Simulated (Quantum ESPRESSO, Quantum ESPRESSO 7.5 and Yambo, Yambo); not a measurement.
# ZnSe (Stilleite): Bethe-Salpeter spectra with Yambo

How far does the k mesh set the exciton binding of ZnSe (Stilleite)?

Calculated with Quantum ESPRESSO 7.5 and Yambo 5.3.0; PBE and many-body steps on it, plane waves.

Report form: the programs' logs are mostly left out.

**1. Starting point**

Symmetry: F-43m, No. 216, cubic system. Conventional cell: a = 5.668 Å, b = 5.668 Å, c = 5.668 Å, α = 90.00°, β = 90.00°, γ = 90.00°. Nearest to Zn lie 4 Se at 2.45 Å. Nearest to Se lie 4 Zn at 2.45 Å. Farther neighbours and most contacts between anions are not listed.

The cell and positions come from the Crystallography Open Database and are kept as given unless a step says otherwise.

**2. Empty states on the mesh, 4×4×4 mesh, 125 bands**

This step: Quantum ESPRESSO 7.5; DFT, PBE, plane waves, norm-conserving pseudopotentials.

The sums over transitions need many empty states on a uniform mesh; this step solves for them.

The input, pw.in:

```
&control
  calculation = 'nscf'
  prefix = 'x'
  outdir = 'o'
  pseudo_dir = 'pseudo'
/
&system
  ibrav = 0
  nat = 2
  ntyp = 2
  ecutwfc = 104.0
  nbnd = 125
  force_symmorphic = .true.
/
&electrons
  conv_thr = 1e-9
  electron_maxstep = 80
  diago_full_acc = .true.
  diago_thr_init = 5e-6
/
ATOMIC_SPECIES
  Zn 65.38 Zn.upf
  Se 78.971 Se.upf
CELL_PARAMETERS angstrom
  -0.0000000000 2.8338000000 2.8338000000
  2.8338000000 -0.0000000000 2.8338000000
  2.8338000000 2.8338000000 0.0000000000
ATOMIC_POSITIONS crystal
  Zn 0.0000000000 0.0000000000 0.0000000000
  Se 0.2500000000 0.2500000000 0.2500000000
K_POINTS automatic
  4 4 4 0 0 0
```

On the command line:

```bash
OMP_NUM_THREADS=1 mpirun -n 8 pw.x -nk 4 -in pw.in > pw.out
```

The job ended after 6.8 s (8 MPI ranks of Arm Neoverse V2, shared host; peak memory 0.61 GiB).

Numbers from this step:

```
gap                                                           : 1.291 eV
k of the valence top                                          : 0, 0, 0
k of the conduction bottom                                    : 0, 0, 0
least direct gap                                              : 1.291 eV
k points computed                                             : 8
lowest point of the top converged band, above the valence top : 88.1296 eV
```

On this mesh the gap is 1.291 eV.

The density comes from a self-consistent run that is not shown.

**3. Conversion and set-up**

This step: Yambo 5.3.0; conversion and set-up on PBE, plane waves, norm-conserving pseudopotentials.

The states are converted to the many-body program's format and the q mesh is built.

On the command line:

```bash
(cd o/x.save; p2y > p2y.log; mv SAVE ../..); yambo > setup.log
```

**4. Screening and self-energy, 4×4×4 mesh, 125 bands, screening to 163.3 eV**

Now the one-shot GW correction: screening in the RPA, then the self-energy of the levels asked for.

This step: G0W0 on PBE, plane waves, norm-conserving pseudopotentials.

The input, gw1.in:

```
HF_and_locXC
gw0
dyson
ppa
em1d
rim_cut
RandQpts= 1000000
RandGvec= 1 RL
EXXRLvcs= 104 Ry
VXCRLvcs= 416 Ry
Chimod= "HARTREE"
% BndsRnXp
 1 | 125 |
%
NGsBlkXp= 12 Ry
% LongDrXp
 1 | 1 | 1 |
%
% GbndRnge
 1 | 125 |
%
DysSolver= "n"
ExtendOut
PPAPntXp= 27.21138 eV
% QPkrange
 1 | 1 | 21 | 24 |
%
```

On the command line:

```bash
OMP_NUM_THREADS=1 mpirun -n 8 yambo -F gw1.in -J gw1 -C gw1 > gw1.log
```

Numbers from this step:

- G0W0 gap on the points computed: 2.041 eV
- starting gap on the mesh: 1.291 eV
- k of the valence top: 0, 0, 0
- k of the conduction bottom: 0, 0, 0
- least direct G0W0 gap on the computed points: 2.041 eV

The gap on the mesh goes from 1.29 eV to 2.04 eV, a correction of +0.75 eV.

The gap opens by 0.749 eV; the next steps shift the empty bands rigidly by 0.749 eV. The exciton steps add spin-orbit coupling, which this shift does not hold.

**5. Empty states on the mesh, 4×4×4 mesh, 64 bands**

This step: Quantum ESPRESSO 7.5; DFT, PBE with spin-orbit coupling, plane waves, norm-conserving pseudopotentials.

Changes to pw.in since step 2:

```diff
@@ -11,4 +11,6 @@
   ecutwfc = 104.0
-  nbnd = 125
+  nbnd = 64
   force_symmorphic = .true.
+  noncolin = .true.
+  lspinorb = .true.
 /
```

On the command line:

```bash
OMP_NUM_THREADS=1 mpirun -n 8 pw.x -nk 4 -in pw.in > pw.out
```

Wall time 4.5 s (8 MPI ranks); peak memory 0.66 GiB.

This step gave:

```yaml
gap: 1.167 eV
k_of_the_valence_top: 0, 0, 0
k_of_the_conduction_bottom: 0, 0, 0
least_direct_gap: 1.167 eV
k_points_computed: 8
lowest_point_of_the_top_converged_band_above_the_valence_top: 12.95 eV
```

On this mesh the gap is 1.167 eV.

The density comes from a self-consistent run that is not shown, made with spin-orbit coupling and fully relativistic files.

**6. Conversion and set-up**

This step: Yambo 5.3.0; conversion and set-up on PBE with spin-orbit coupling, plane waves, norm-conserving pseudopotentials.

On the command line:

```bash
(cd o/x.save; p2y > p2y.log; mv SAVE ../..); yambo > setup.log
```

**7. Excitons**

Light makes an electron and a hole together. The Bethe-Salpeter equation adds their screened attraction and their exchange, in a window of bands around the gap.

This step: Bethe-Salpeter equation on PBE with a scissors shift with spin-orbit coupling, plane waves, norm-conserving pseudopotentials.

The input, bse3.in:

```
optics
bss
bse
em1s
dipoles
rim_cut
RandQpts= 1000000
RandGvec= 1 RL
Chimod= "HARTREE"
BSKmod= "SEX"
BSEmod= "resonant"
BSSmod= "d"
BSENGexx= 20 Ry
BSENGBlk= 4 Ry
% BSEQptR
 1 | 1 |
%
% BSEBands
 39 | 46 |
%
% BEnRange
 0 | 4 | eV
%
% BDmRange
 0.1 | 0.1 | eV
%
BEnSteps= 81
% BLongDir
 1 | 0 | 0 |
%
% BndsRnXs
 27 | 64 |
%
NGsBlkXs= 4 Ry
% LongDrXs
 1 | 1 | 1 |
%
% KfnQP_E
 0.749 | 1.0 | 1.0 |
%
WRbsWF
FFTGvecs= 47 Ry
```

On the command line:

```bash
OMP_NUM_THREADS=2 mpirun -n 4 yambo -F bse3.in -J bse3 -C bse3 > bse3.log
```

This step gave:

```yaml
transitions_in_the_window: 768
direct_gap_of_the_transition_levels: 1.916 eV
lowest_state: 1.722 eV
first_strong_exciton_over_a_fiftieth_of_the_strongest_listed: 1.734 eV
binding_of_the_lowest_state_below_the_direct_gap: 0.1944 eV
coulomb_term_of_one_mesh_cell: 0.2077 eV
```

The binding is 0.94 times the screened Coulomb term of one mesh cell (0.21 eV), so it is not shown settled.

The lowest state lies at 1.722 eV, 0.194 eV under the direct gap.

Lines within 3 meV are set at the lowest of them, and the highest group, which the list may cut short, is left out. Exciton lines, with heights relative to the strongest:

| position (eV) | lines merged | strength, relative |
| --- | --- | --- |
| 1.722 | 5 | 0.0 |
| 1.734 | 3 | 100 |
| 2.102 | 1 | 0.0 |
| 2.108 | 3 | 32 |
| 3.519 | 5 | 0.0 |
| 3.551 | 3 | 79 |
| 3.648 | 3 | 0.3 |

The ε₂ has structure finer than the step of the table below, so its rows give means over 0.2 eV, whole bins alone (the curve runs from 0 to 4 eV). Peaks (eV: height): BSE 1.75: 35.2, 2.10: 13.9, 3.55: 33.3, 3.75: 31.2; no electron-hole interaction 1.90: 30.1, 3.85: 24.0.

Field along x; broadening 0.1 eV; transition window only. Limits: finite bands, cutoff and mesh; coarse k mesh; exciton not shown settled in the k mesh. Table of ε₂ by photon energy; means over each step:

| photon energy (eV) | BSE | no electron-hole interaction |
| --- | --- | --- |
| 0.2 | 0.248 | 0.178 |
| 0.4 | 0.311 | 0.217 |
| 0.6 | 0.407 | 0.272 |
| 0.8 | 0.564 | 0.356 |
| 1.0 | 0.853 | 0.495 |
| 1.2 | 1.50 | 0.755 |
| 1.4 | 3.52 | 1.35 |
| 1.6 | 15.5 | 3.32 |
| 1.8 | 24.9 | 15.3 |
| 2.0 | 11.0 | 19.5 |
| 2.2 | 8.48 | 8.43 |
| 2.4 | 2.53 | 5.91 |
| 2.6 | 1.52 | 1.85 |
| 2.8 | 1.43 | 1.14 |
| 3.0 | 1.87 | 1.03 |
| 3.2 | 3.53 | 1.22 |
| 3.4 | 12.7 | 1.89 |
| 3.6 | 29.5 | 4.44 |
| 3.8 | 25.5 | 17.3 |

**8. Empty states on the mesh, 6×6×6 mesh, 64 bands**

This step: Quantum ESPRESSO 7.5; DFT, PBE with spin-orbit coupling, plane waves, norm-conserving pseudopotentials.

Changes to pw.in since step 5:

```diff
@@ -33,2 +33,2 @@
 K_POINTS automatic
-  4 4 4 0 0 0
+  6 6 6 0 0 0
```

On the command line:

```bash
OMP_NUM_THREADS=1 mpirun -n 8 pw.x -nk 4 -in pw.in > pw.out
```

Elapsed: 8.4 s, on 8 MPI ranks; peak memory 0.66 GiB.

Numbers from this step:

| Item | Value |
| --- | --- |
| gap | 1.167 eV |
| k of the valence top | 0, 0, 0 |
| k of the conduction bottom | 0, 0, 0 |
| least direct gap | 1.167 eV |
| k points computed | 16 |
| lowest point of the top converged band, above the valence top | 12.95 eV |

On this mesh the gap is 1.167 eV.

**9. Conversion and set-up**

This step: Yambo 5.3.0; conversion and set-up on PBE with spin-orbit coupling, plane waves, norm-conserving pseudopotentials.

On the command line:

```bash
(cd o/x.save; p2y > p2y.log; mv SAVE ../..); yambo > setup.log
```

**10. k mesh (6×6×6)**

This step: Bethe-Salpeter equation on PBE with a scissors shift with spin-orbit coupling, plane waves, norm-conserving pseudopotentials.

bse5.in, as its differences from bse3.in of step 7:

```diff
@@ -18,3 +18,3 @@
 % BSEBands
- 39 | 46 |
+ 41 | 46 |
 %
```

On the command line:

```bash
OMP_NUM_THREADS=2 mpirun -n 4 yambo -F bse5.in -J bse5 -C bse5 > bse5.log
```

Numbers from this step:

| Item | Value |
| --- | --- |
| transitions in the window | 1728 |
| direct gap of the transition levels | 1.916 eV |
| lowest state | 1.718 eV |
| first strong exciton (over a fiftieth of the strongest listed) | 1.722 eV |
| binding of the lowest state below the direct gap | 0.1977 eV |
| Coulomb term of one mesh cell | 0.2225 eV |

The binding is 0.89 times the screened Coulomb term of one mesh cell (0.22 eV), so it is not shown settled.

The lowest state lies at 1.718 eV, 0.198 eV under the direct gap.

The ε₂ has structure finer than the step of the table below, so its rows give means over 0.2 eV, whole bins alone (the curve runs from 0 to 4 eV). Peaks (eV: height): BSE 1.70: 10.5, 3.20: 13.3, 3.40: 11.8, 3.75: 12.8, 3.95: 11.9; no electron-hole interaction 1.90: 8.87, 3.45: 7.93, 3.65: 7.26.

Field along x; broadening 0.1 eV; transition window only. Limits: finite bands, cutoff and mesh; exciton not shown settled in the k mesh. ε₂ against photon energy; means over each step:

| photon energy (eV) | BSE | no electron-hole interaction |
| --- | --- | --- |
| 0.2 | 0.104 | 0.0737 |
| 0.4 | 0.126 | 0.0866 |
| 0.6 | 0.158 | 0.104 |
| 0.8 | 0.209 | 0.131 |
| 1.0 | 0.301 | 0.172 |
| 1.2 | 0.507 | 0.249 |
| 1.4 | 1.17 | 0.422 |
| 1.6 | 5.23 | 0.994 |
| 1.8 | 7.05 | 4.52 |
| 2.0 | 1.63 | 5.61 |
| 2.2 | 0.786 | 1.27 |
| 2.4 | 0.669 | 0.596 |
| 2.6 | 0.811 | 0.476 |
| 2.8 | 1.36 | 0.527 |
| 3.0 | 3.95 | 0.774 |
| 3.2 | 11.2 | 1.77 |
| 3.4 | 10.6 | 6.15 |
| 3.6 | 8.16 | 6.49 |
| 3.8 | 11.1 | 5.38 |

The window of bands is narrower than in the first exciton run, so this row is not like for like with it.

**11. Empty states on the mesh, 8×8×8 mesh, 64 bands**

This step: Quantum ESPRESSO 7.5; DFT, PBE with spin-orbit coupling, plane waves, norm-conserving pseudopotentials.

Changes to pw.in since step 8:

```diff
@@ -33,2 +33,2 @@
 K_POINTS automatic
-  6 6 6 0 0 0
+  8 8 8 0 0 0
```

On the command line:

```bash
OMP_NUM_THREADS=1 mpirun -n 8 pw.x -nk 4 -in pw.in > pw.out
```

Wall time 16 s (8 MPI ranks); peak memory 0.66 GiB; 2.1 min of CPU time.

Numbers from this step:

```
gap                                                           : 1.167 eV
k of the valence top                                          : 0, 0, 0
k of the conduction bottom                                    : 0, 0, 0
least direct gap                                              : 1.167 eV
k points computed                                             : 29
lowest point of the top converged band, above the valence top : 12.95 eV
```

On this mesh the gap is 1.167 eV.

**12. Conversion and set-up**

This step: Yambo 5.3.0; conversion and set-up on PBE with spin-orbit coupling, plane waves, norm-conserving pseudopotentials.

On the command line:

```bash
(cd o/x.save; p2y > p2y.log; mv SAVE ../..); yambo > setup.log
```

**13. k mesh (8×8×8)**

This step: Bethe-Salpeter equation on PBE with a scissors shift with spin-orbit coupling, plane waves, norm-conserving pseudopotentials.

bse7.in is the same as bse5.in of step 10.

On the command line:

```bash
OMP_NUM_THREADS=2 mpirun -n 4 yambo -F bse7.in -J bse7 -C bse7 > bse7.log
```

Numbers from this step:

| Item | Value |
| --- | --- |
| transitions in the window | 4096 |
| direct gap of the transition levels | 1.916 eV |
| lowest state | 1.744 eV |
| first strong exciton (over a fiftieth of the strongest listed) | 1.746 eV |
| binding of the lowest state below the direct gap | 0.1717 eV |
| Coulomb term of one mesh cell | 0.1943 eV |

The binding is 0.88 times the screened Coulomb term of one mesh cell (0.19 eV), so it is not shown settled.

The lowest state lies at 1.744 eV, 0.172 eV under the direct gap.

Field along x; broadening 0.1 eV; transition window only. Limits: finite bands, cutoff and mesh; exciton not shown settled in the k mesh. ε₂ against photon energy; read off at these points:

| photon energy (eV) | BSE | no electron-hole interaction |
| --- | --- | --- |
| 0.00 | 0.0654 | 0.0476 |
| 0.15 | 0.0725 | 0.0520 |
| 0.30 | 0.0811 | 0.0572 |
| 0.40 | 0.0880 | 0.0613 |
| 0.55 | 0.101 | 0.0686 |
| 0.70 | 0.117 | 0.0779 |
| 0.85 | 0.141 | 0.0900 |
| 0.95 | 0.162 | 0.101 |
| 1.10 | 0.210 | 0.122 |
| 1.25 | 0.297 | 0.156 |
| 1.40 | 0.493 | 0.218 |
| 1.50 | 0.813 | 0.294 |
| 1.65 | 2.63 | 0.567 |
| 1.75 | 4.93 | 1.12 |
| 1.80 | 3.88 | 1.73 |
| 1.95 | 1.16 | 3.52 |
| 2.05 | 0.738 | 1.50 |
| 2.20 | 0.577 | 0.592 |
| 2.35 | 0.628 | 0.410 |
| 2.50 | 0.882 | 0.398 |
| 2.60 | 1.31 | 0.447 |
| 2.75 | 3.62 | 0.656 |
| 2.85 | 6.96 | 1.03 |
| 2.90 | 6.25 | 1.42 |
| 3.05 | 5.68 | 4.13 |
| 3.15 | 4.77 | 3.11 |
| 3.30 | 2.68 | 3.68 |
| 3.45 | 4.18 | 1.70 |
| 3.60 | 11.2 | 1.64 |
| 3.70 | 12.5 | 2.54 |
| 3.80 | 14.1 | 4.71 |
| 3.85 | 12.4 | 5.83 |
| 4.00 | 7.02 | 9.82 |

The window of bands is narrower than in the first exciton run, so this row is not like for like with it.

**14. Spectrum in a wider window**

The input, bse8.in:

```
optics
bss
bse
em1s
dipoles
rim_cut
RandQpts= 1000000
RandGvec= 1 RL
Chimod= "HARTREE"
BSKmod= "SEX"
BSEmod= "resonant"
BSSmod= "h"
BSENGexx= 20 Ry
BSENGBlk= 4 Ry
% BSEQptR
 1 | 1 |
%
% BSEBands
 39 | 48 |
%
% BEnRange
 0 | 7 | eV
%
% BDmRange
 0.1 | 0.1 | eV
%
BEnSteps= 141
% BLongDir
 1 | 0 | 0 |
%
% BndsRnXs
 27 | 64 |
%
NGsBlkXs= 4 Ry
% LongDrXs
 1 | 1 | 1 |
%
% KfnQP_E
 0.749 | 1.0 | 1.0 |
%
BSHayTrs= -0.02
FFTGvecs= 47 Ry
```

On the command line:

```bash
OMP_NUM_THREADS=2 mpirun -n 4 yambo -F bse8.in -J bse8,bse7_W -C bse8 > bse8.log
```

This step gave:

- transitions in the window: 12288
- direct gap of the transition levels: 1.916 eV

The ε₂ has structure finer than the step of the table below, so its rows give means over 0.25 eV, whole bins alone (the curve runs from 0 to 7 eV). Peaks (eV: height): BSE 1.750: 5.17, 2.850: 7.55, 3.800: 15.2, 4.500: 14.3, 4.800: 11.8, 5.600: 16.8, 6.900: 5.79; no electron-hole interaction 1.900: 3.89, 4.050: 10.2, 5.150: 10.8, 6.050: 22.1.

Field along x; broadening 0.1 eV; transition window only. Limits: finite bands, cutoff and mesh; exciton not shown settled in the k mesh. ε₂ against photon energy; means over each step:

| photon energy (eV) | BSE | no electron-hole interaction |
| --- | --- | --- |
| 0.25 | 0.0950 | 0.0655 |
| 0.50 | 0.116 | 0.0775 |
| 0.75 | 0.149 | 0.0950 |
| 1.00 | 0.209 | 0.123 |
| 1.25 | 0.356 | 0.180 |
| 1.50 | 1.08 | 0.344 |
| 1.75 | 3.73 | 1.48 |
| 2.00 | 1.80 | 2.51 |
| 2.25 | 1.36 | 1.23 |
| 2.50 | 1.17 | 0.686 |
| 2.75 | 4.41 | 0.795 |
| 3.00 | 5.91 | 2.91 |
| 3.25 | 3.71 | 3.27 |
| 3.50 | 7.60 | 1.79 |
| 3.75 | 14.0 | 3.77 |
| 4.00 | 7.94 | 8.51 |
| 4.25 | 5.03 | 5.41 |
| 4.50 | 11.7 | 3.15 |
| 4.75 | 10.4 | 7.21 |
| 5.00 | 6.93 | 9.56 |
| 5.25 | 5.38 | 7.81 |
| 5.50 | 12.7 | 4.58 |
| 5.75 | 14.4 | 8.65 |
| 6.00 | 6.27 | 17.2 |
| 6.25 | 5.07 | 13.4 |
| 6.50 | 3.85 | 9.01 |
| 6.75 | 4.76 | 5.65 |

**15. The runs together**

| run | mesh | transitions | broadening (eV) | direct gap (eV) | lowest state (eV) | binding (eV) | mesh cell's term (eV) | tallest peak (eV) | height |
| --- | --- | --- | --- | --- | --- | --- | --- | --- | --- |
| excitons | 4×4×4 | 768 | 0.1 | 1.916 | 1.722 | 0.194 | 0.208 | 1.75 | 35.2 |
| k mesh (6×6×6) | 6×6×6 | 1728 | 0.1 | 1.916 | 1.718 | 0.198 | 0.222 | 3.20 | 13.3 |
| k mesh (8×8×8) | 8×8×8 | 4096 | 0.1 | 1.916 | 1.744 | 0.172 | 0.194 | 3.80 | 14.1 |
| spectrum in a wider window | 8×8×8 | 12288 | 0.1 | 1.916 | - | - | - | 5.60 | 16.8 |

**16. What came out**

| Property | Result |
| --- | --- |
| excitons | lowest state 1.722 eV (not settled in the k mesh) |
| k mesh (6×6×6) | lowest state 1.718 eV (not settled in the k mesh) |
| k mesh (8×8×8) | lowest state 1.744 eV (not settled in the k mesh) |
| spectrum in a wider window | tallest peak 5.6 eV |

**Reading.** On the 4×4×4 mesh the lowest exciton lies at 1.722 eV, 0.194 eV below the direct gap; one cell of the mesh carries a screened Coulomb term of 0.21 eV, so this binding is not shown settled. That state is dark or weak; the first strong one lies at 1.734 eV. Bindings below are those of the lowest state. Between the two densest meshes the binding falls by 0.93 of the fall in the mesh cell's term (the screened Coulomb energy of a charge repeated on the supercell that the mesh stands for). The binding is still 0.9 times that term, so the mesh does not resolve the exciton and no limit can be drawn. k mesh (6×6×6), against «excitons (4×4×4)»: the lowest state stays within 0.01 eV (keys changed: BSEBands, the mesh and the band window). k mesh (8×8×8), against «k mesh (6×6×6)»: the lowest state moves by +0.026 eV. Spectrum in a wider window, against «k mesh (8×8×8)»: the tallest peak goes from 3.80 eV to 5.60 eV (keys changed: BSEBands, BSSmod, BSHayTrs, BEnRange, BEnSteps and the band window). Lines within a few meV of each other can be one level split by numerical noise, or distinct levels. Screening is static and electronic alone, and only transitions inside the band window count. The 4×4×4 mesh is coarse for this cell, which bears on the long-range parts of exchange and screening.

[Paths, hosts, dates, memory and timing lines, banners, echoed tables and standing remarks are left out of the program output.]

[Logs are printed without paths, hosts, clocks, repeated set-up lines and the standing remarks that a program may print on its own settings, such as how far it seeks lower states.]

[Runs of the session that timed out or met a known fault of the program may be left out.]

[Hosts, paths, dates, database ids (printed as entryN), source tags and the programs' standing remarks are cut or masked in the printed files.]
